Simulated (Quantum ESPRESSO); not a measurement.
# The valence band of MgSe as photoemission sees it, part 13 of 18

Wanted: projected DOS of MgSe, weighted into photoemission and X-ray emission spectra, at several levels of theory.

Quantum ESPRESSO 7.5; DFT, PBEsol, plane waves, ultrasoft GBRV pseudopotentials, scalar-relativistic (the session's first sound run).

So far. Step 6 (With spin–orbit coupling: self-consistent run): The run ends at a pressure of 0.06 GPa. Step 10 (Another volume: self-consistent run): The run ends at a pressure of 2.83 GPa.

The database entry behind the starting cell differs from later determinations by our own check (0.1 to 0.3 % short, probably kX units), so it need not match the best structure at ambient conditions.

### 14. Other settings: self-consistent run

The geometry of step 2 again, with the density grid and the solver changed.

This step: DFT, PBEsol, plane waves, ultrasoft GBRV pseudopotentials, scalar-relativistic; changed: diagonalization = "rmm-davidson", ecutrho = 160.0 (Quantum ESPRESSO 7.5).

Other settings are tried.

The input, scf.in:

```
&control
  calculation = 'scf'
  prefix = 'pes'
  outdir = './tmp'
  pseudo_dir = './pp'
  tprnfor = .true.
  tstress = .true.
/
&system
  ibrav = 0
  nat = 2
  ntyp = 2
  ecutwfc = 40.0
  ecutrho = 160.0
  occupations = 'smearing'
  nbnd = 16
  smearing = 'fd'
  degauss = 0.00147
/
&electrons
  conv_thr = 1.2e-08
  mixing_beta = 0.5
  electron_maxstep = 120
  diagonalization = 'rmm-davidson'
/
ATOMIC_SPECIES
Se 78.9710 se_pbesol_v1.uspp.F.UPF
Mg 24.3050 mg_pbesol_v1.4.uspp.F.UPF
CELL_PARAMETERS angstrom
 0.000000000 2.725500000 2.725500000
 2.725500000 0.000000000 2.725500000
 2.725500000 2.725500000 0.000000000
ATOMIC_POSITIONS crystal
Se 0.500000000 0.500000000 0.500000000
Mg 0.000000000 0.000000000 0.000000000
K_POINTS automatic
10 10 10 0 0 0
```

Started as:

```bash
> OMP_NUM_THREADS=1 mpirun -n 4 pw.x -nk 4 -in scf.in > scf.out
```

What it wrote:

```text
[banner, memory and clock lines left out]
Program PWSCF v.7.5 starts

          URL

     Message from routine setup:
     using ibrav=0 with symmetry is DISCOURAGED, use correct ibrav instead

     G-vector sticks info

     bravais-lattice index     =            0
     lattice parameter (alat)  =       7.2838  a.u.
     unit-cell volume          =     273.2531 (a.u.)^3
     number of atoms/cell      =            2
     number of atomic types    =            2
     number of electrons       =        16.00
     number of Kohn-Sham states=           16
     kinetic-energy cutoff     =      40.0000  Ry
     charge density cutoff     =     160.0000  Ry
     scf convergence threshold =      1.2E-08
     mixing beta               =       0.5000
     number of iterations used =            8  plain     mixing
     Exchange-correlation= SLA  PW   PSX  PSC
                           (   1   4  10   8   0   0   0)

     celldm(1)=   7.283834  celldm(2)=   0.000000  celldm(3)=   0.000000
     celldm(4)=   0.000000  celldm(5)=   0.000000  celldm(6)=   0.000000

     crystal axes: (cart. coord. in units of alat)
               a(1) = (   0.000000   0.707107   0.707107 )
               a(2) = (   0.707107   0.000000   0.707107 )
               a(3) = (   0.707107   0.707107   0.000000 )

     reciprocal axes: (cart. coord. in units 2 pi/alat)
               b(1) = ( -0.707107  0.707107  0.707107 )
               b(2) = (  0.707107 -0.707107  0.707107 )
               b(3) = (  0.707107  0.707107 -0.707107 )

     PseudoPot. # 1 for Se read from file:
     ./pp/se_pbesol_v1.uspp.F.UPF
     Pseudo is Ultrasoft + core correction, Zval =  6.0
     Generated by new atomic code, or converted to UPF format
     Using radial grid of  877 points,  6 beta functions with:
                l(1) =   0
                l(2) =   0
                l(3) =   1
                l(4) =   1
                l(5) =   2
                l(6) =   2
     Q(r) pseudized with  8 coefficients,  rinner =    1.300   1.300   1.300
                                                       1.300   1.300

     PseudoPot. # 2 for Mg read from file:
     ./pp/mg_pbesol_v1.4.uspp.F.UPF
     Pseudo is Ultrasoft, Zval = 10.0
     Generated by new atomic code, or converted to UPF format
     Using radial grid of  821 points,  7 beta functions with:
                l(1) =   0
                l(2) =   0
                l(3) =   0
                l(4) =   1
                l(5) =   1
                l(6) =   2
                l(7) =   2
     Q(r) pseudized with  8 coefficients,  rinner =    1.200   1.200   1.200
                                                       1.200   1.200

     atomic species   valence    mass     pseudopotential
     Se                6.00    78.97100     Se( 1.00)
     Mg               10.00    24.30500     Mg( 1.00)

     48 Sym. Ops., with inversion, found

   Cartesian axes

     site n.     atom                  positions (alat units)
         1        Se     tau(   1) = (   0.7071068   0.7071068   0.7071068  )
         2        Mg     tau(   2) = (   0.0000000   0.0000000   0.0000000  )

     number of k points=    47  Fermi-Dirac smearing, width (Ry)=  0.0015
                       cart. coord. in units 2pi/alat
        k(    1) = (   0.0000000   0.0000000   0.0000000), wk =   0.0020000
        k(    2) = (   0.0707107   0.0707107  -0.0707107), wk =   0.0160000
        k(    3) = (   0.1414214   0.1414214  -0.1414214), wk =   0.0160000
        k(    4) = (   0.2121320   0.2121320  -0.2121320), wk =   0.0160000
        k(    5) = (   0.2828427   0.2828427  -0.2828427), wk =   0.0160000
        k(    6) = (  -0.3535534  -0.3535534   0.3535534), wk =   0.0080000
        k(    7) = (   0.1414214  -0.0000000   0.0000000), wk =   0.0120000
        k(    8) = (   0.2121320   0.0707107  -0.0707107), wk =   0.0480000
        k(    9) = (   0.2828427   0.1414214  -0.1414214), wk =   0.0480000
        k(   10) = (   0.3535534   0.2121320  -0.2121320), wk =   0.0480000
        k(   11) = (  -0.2828427  -0.4242641   0.4242641), wk =   0.0480000
        k(   12) = (  -0.2121320  -0.3535534   0.3535534), wk =   0.0480000
        k(   13) = (  -0.1414214  -0.2828427   0.2828427), wk =   0.0480000
        k(   14) = (  -0.0707107  -0.2121320   0.2121320), wk =   0.0480000
        k(   15) = (   0.0000000  -0.1414214   0.1414214), wk =   0.0240000
        k(   16) = (   0.2828427  -0.0000000   0.0000000), wk =   0.0120000
[...]
k(   40) = (   0.0000000  -0.2828427   0.4242641), wk =   0.0480000
        k(   41) = (  -0.1414214  -0.5656854   0.7071068), wk =   0.0480000
        k(   42) = (  -0.0707107  -0.4949747   0.6363961), wk =   0.0960000
        k(   43) = (   0.0000000  -0.4242641   0.5656854), wk =   0.0480000
        k(   44) = (  -0.7071068   0.1414214   0.0000000), wk =   0.0240000
        k(   45) = (  -0.1414214  -0.4242641   0.7071068), wk =   0.0480000
        k(   46) = (  -0.0707107  -0.3535534   0.6363961), wk =   0.0480000
        k(   47) = (  -0.7071068   0.2828427   0.0000000), wk =   0.0240000

     Dense  grid:     9377 G-vectors     FFT dimensions: (  30,  30,  30)

     Initial potential from superposition of free atoms

     starting charge      15.6997, renormalised to      16.0000
     Starting wfcs are    9 randomized atomic wfcs +    7 random wfcs

     per-process dynamical memory:    18.4 Mb

     Self-consistent Calculation

     iteration #  1     ecut=    40.00 Ry     beta= 0.50
     Davidson diagonalization with overlap
     ethr =  1.00E-02,  avg # of iterations =  6.2

     Threshold (ethr) on eigenvalues was too large:
     Diagonalizing with lowered threshold

     Davidson diagonalization with overlap
     ethr =  8.72E-04,  avg # of iterations =  1.1

     total energy              =    -168.58710512 Ry
     estimated scf accuracy    <       0.13964202 Ry

     iteration #  2     ecut=    40.00 Ry     beta= 0.50
     Davidson diagonalization with overlap
     ethr =  8.73E-04,  avg # of iterations =  1.5

     total energy              =    -168.60598545 Ry
     estimated scf accuracy    <       0.00732464 Ry

     iteration #  3     ecut=    40.00 Ry     beta= 0.50
     RMM-DIIS diagonalization
     ethr =  4.58E-05,  avg # of iterations =  2.6

     total energy              =    -168.60611623 Ry
     estimated scf accuracy    <       0.00098354 Ry

     iteration #  4     ecut=    40.00 Ry     beta= 0.50
     RMM-DIIS diagonalization
     ethr =  6.15E-06,  avg # of iterations =  3.0

     total energy              =    -168.60617330 Ry
     estimated scf accuracy    <       0.00003430 Ry

     iteration #  5     ecut=    40.00 Ry     beta= 0.50
     Davidson diagonalization with overlap
     ethr =  2.14E-07,  avg # of iterations =  7.1

     total energy              =    -168.60620065 Ry
     estimated scf accuracy    <       0.00000052 Ry

     iteration #  6     ecut=    40.00 Ry     beta= 0.50
     RMM-DIIS diagonalization
     ethr =  3.22E-09,  avg # of iterations =  3.2

     total energy              =    -168.60620101 Ry
     estimated scf accuracy    <       0.00000005 Ry

     iteration #  7     ecut=    40.00 Ry     beta= 0.50
     RMM-DIIS diagonalization
     ethr =  2.98E-10,  avg # of iterations =  3.4

     End of self-consistent calculation

          k = 0.0000 0.0000 0.0000 (  1211 PWs)   bands (ev):

   -68.8500 -35.8053 -35.8053 -35.8053  -6.8448   6.1297   6.1297   6.1297
     8.6278  13.4733  13.4733  13.4733  16.0959  16.0959  16.9186  17.3266

          k = 0.0707 0.0707-0.0707 (  1191 PWs)   bands (ev):

   -68.8499 -35.8057 -35.8054 -35.8054  -6.7583   5.2457   6.0621   6.0621
     9.3588  13.1990  13.6518  13.6518  15.2542  15.2542  16.9850  17.9436

          k = 0.1414 0.1414-0.1414 (  1173 PWs)   bands (ev):

   -68.8499 -35.8066 -35.8055 -35.8055  -6.5156   3.7846   5.8986   5.8986
    10.0898  13.3578  13.4973  13.4973  15.1594  15.1594  16.3536  20.1543

          k = 0.2121 0.2121-0.2121 (  1164 PWs)   bands (ev):

   -68.8499 -35.8077 -35.8056 -35.8056  -6.1745   2.4470   5.7186   5.7186
    10.0920  12.8239  12.8239  14.4076  15.8874  16.3483  16.3483  22.9057

          k = 0.2828 0.2828-0.2828 (  1161 PWs)   bands (ev):

   -68.8498 -35.8086 -35.8057 -35.8057  -5.8518   1.4928   5.5872   5.5872
     9.9128  12.3472  12.3472  14.8063  16.6284  18.0654  18.0654  22.6143

          k =-0.3536-0.3536 0.3536 (  1170 PWs)   bands (ev):

   -68.8498 -35.8089 -35.8058 -35.8058  -5.7133   1.1391   5.5399   5.5399
     9.8367  12.1829  12.1829  14.7315  17.4450  19.9160  19.9162  20.4486

          k = 0.1414-0.0000 0.0000 (  1195 PWs)   bands (ev):

   -68.8499 -35.8057 -35.8055 -35.8055  -6.7298   5.2518   5.8901   5.8901
     9.6439  12.7490  13.9295  13.9295  14.1969  16.2643  17.6474  17.6474

          k = 0.2121 0.0707-0.0707 (  1175 PWs)   bands (ev):

   -68.8499 -35.8063 -35.8056 -35.8055  -6.5397   4.1547   5.6579   5.7501
    10.4305  12.4544  13.0973  14.1847  14.6794  16.0680  17.3703  19.0561

          k = 0.2828 0.1414-0.1414 (  1175 PWs)   bands (ev):

[...]
k = 0.3536 0.2121-0.2121 (  1162 PWs)   bands (ev):

[...]
k =-0.2828-0.4243 0.4243 (  1170 PWs)   bands (ev):

[...]
k =-0.2121-0.3536 0.3536 (  1167 PWs)   bands (ev):

[...]
k =-0.1414-0.2828 0.2828 (  1162 PWs)   bands (ev):

[...]
k =-0.0707-0.2121 0.2121 (  1173 PWs)   bands (ev):

[...]
k = 0.0000-0.1414 0.1414 (  1175 PWs)   bands (ev):

[...]
k = 0.2828-0.0000 0.0000 (  1170 PWs)   bands (ev):

[...]
k = 0.3536 0.0707-0.0707 (  1167 PWs)   bands (ev):

[...]
k = 0.4243 0.1414-0.1414 (  1160 PWs)   bands (ev):

[...]
k =-0.2121-0.4950 0.4950 (  1164 PWs)   bands (ev):

[...]
k =-0.1414-0.4243 0.4243 (  1163 PWs)   bands (ev):

[...]
k =-0.0707-0.3536 0.3536 (  1167 PWs)   bands (ev):

[...]
k = 0.0000-0.2828 0.2828 (  1165 PWs)   bands (ev):

[...]
k = 0.4243 0.0000-0.0000 (  1166 PWs)   bands (ev):

[...]
k = 0.4950 0.0707-0.0707 (  1170 PWs)   bands (ev):

[...]
k =-0.1414-0.5657 0.5657 (  1166 PWs)   bands (ev):

[...]
k =-0.0707-0.4950 0.4950 (  1162 PWs)   bands (ev):

[...]
k =-0.0000-0.4243 0.4243 (  1165 PWs)   bands (ev):

[...]
k = 0.5657-0.0000 0.0000 (  1162 PWs)   bands (ev):

[...]
k =-0.0707-0.6364 0.6364 (  1162 PWs)   bands (ev):

[...]
k = 0.0000-0.5657 0.5657 (  1152 PWs)   bands (ev):

[...]
k =-0.7071 0.0000 0.0000 (  1162 PWs)   bands (ev):

[...]
k = 0.2828 0.1414 0.0000 (  1166 PWs)   bands (ev):

[...]
k = 0.3536 0.2121-0.0707 (  1166 PWs)   bands (ev):

[...]
k =-0.2828-0.4243 0.5657 (  1160 PWs)   bands (ev):

[...]
k =-0.2121-0.3536 0.4950 (  1168 PWs)   bands (ev):

[...]
k = 0.4243 0.1414-0.0000 (  1164 PWs)   bands (ev):

[...]
k =-0.2121-0.4950 0.6364 (  1169 PWs)   bands (ev):

[...]
k =-0.1414-0.4243 0.5657 (  1171 PWs)   bands (ev):

[...]
k =-0.0707-0.3536 0.4950 (  1161 PWs)   bands (ev):

[...]
k = 0.0000-0.2828 0.4243 (  1165 PWs)   bands (ev):

[...]
k =-0.1414-0.5657 0.7071 (  1171 PWs)   bands (ev):

[...]
k =-0.0707-0.4950 0.6364 (  1169 PWs)   bands (ev):

[...]
k = 0.0000-0.4243 0.5657 (  1161 PWs)   bands (ev):

[...]
k =-0.7071 0.1414 0.0000 (  1164 PWs)   bands (ev):

   -68.8498 -35.8084 -35.8069 -35.8067  -5.3818   1.9816   3.9322   4.0087
     8.6577  10.7148  15.9377  16.8748  18.4054  20.2956  20.8105  22.2138

          k =-0.1414-0.4243 0.7071 (  1175 PWs)   bands (ev):

   -68.8498 -35.8080 -35.8072 -35.8064  -5.4667   2.2354   3.2997   4.2091
    10.4548  12.6362  12.7197  15.4704  18.0386  18.3414  21.7377  21.7603

          k =-0.0707-0.3536 0.6364 (  1166 PWs)   bands (ev):

   -68.8498 -35.8078 -35.8074 -35.8065  -5.3950   2.3936   2.9635   3.9850
    10.6380  12.5002  13.9028  14.1563  17.9398  19.0022  21.5795  22.5096

          k =-0.7071 0.2828 0.0000 (  1160 PWs)   bands (ev):

   -68.8498 -35.8079 -35.8073 -35.8067  -5.3612   2.4439   3.1524   3.6125
    10.2192  12.5067  13.5877  14.7669  18.8496  19.6093  20.8387  22.5069

     the Fermi energy is     7.1340 ev

!    total energy              =    -168.60620124 Ry
     estimated scf accuracy    <          1.2E-09 Ry
     smearing contrib. (-TS)   =       0.00000000 Ry
     internal energy E=F+TS    =    -168.60620124 Ry

     The total energy is F=E-TS. E is the sum of the following terms:
     one-electron contribution =    -101.59820535 Ry
     hartree contribution      =      52.37525457 Ry
     xc contribution           =     -46.15572661 Ry
     ewald contribution        =     -73.22752385 Ry

     convergence has been achieved in   7 iterations

     Forces acting on atoms (cartesian axes, Ry/au):

     atom    1 type  1   force =     0.00000000    0.00000000    0.00000000
     atom    2 type  2   force =     0.00000000    0.00000000    0.00000000

     Total force =     0.000000     Total SCF correction =     0.000000

     Computing stress (Cartesian axis) and pressure

          total   stress  (Ry/bohr**3)                   (kbar)     P=       -0.12
  -0.00000079   0.00000000   0.00000000           -0.12        0.00        0.00
   0.00000000  -0.00000079   0.00000000            0.00       -0.12        0.00
   0.00000000   0.00000000  -0.00000079            0.00        0.00       -0.12

     XML data file, charge density, pseudopotentials, collected wavefunctions

                                        0.00s GPU  (     463 calls)
```

It took 3.9 s on 4 MPI ranks of Arm Neoverse V2, shared host; 15 s of CPU time.

Residual by cycle:

cycle, log10 residual and a bar from the least value:
```
        1        0.3 ##############################
        2       -1.0 #########################
        3       -1.9 ######################
        4       -3.3 #################
        5       -5.2 ##########
        6       -6.2 ######
        7       -7.8
```

The run finished with changed settings (diagonalization = "rmm-davidson" and ecutrho = 160.0); it serves as a test.

(Part 13 of 18 ends here.)

[Logs are printed without paths, hosts, clocks, repeated set-up lines and the standing remarks that a program may print on its own settings, such as how far it seeks lower states.]

[Hosts, paths, dates, database ids (printed as entryN), source tags and the programs' standing remarks are cut or masked in the printed files.]

[Maps of the electrostatic potential energy from the unnamed code leave out the sawtooth potential of an applied field or a dipole correction, so their vacuum need not be flat; work functions include it.]

[Peak lists hold at most the 14 tallest peaks of each spectrum; further lines can be left out.]
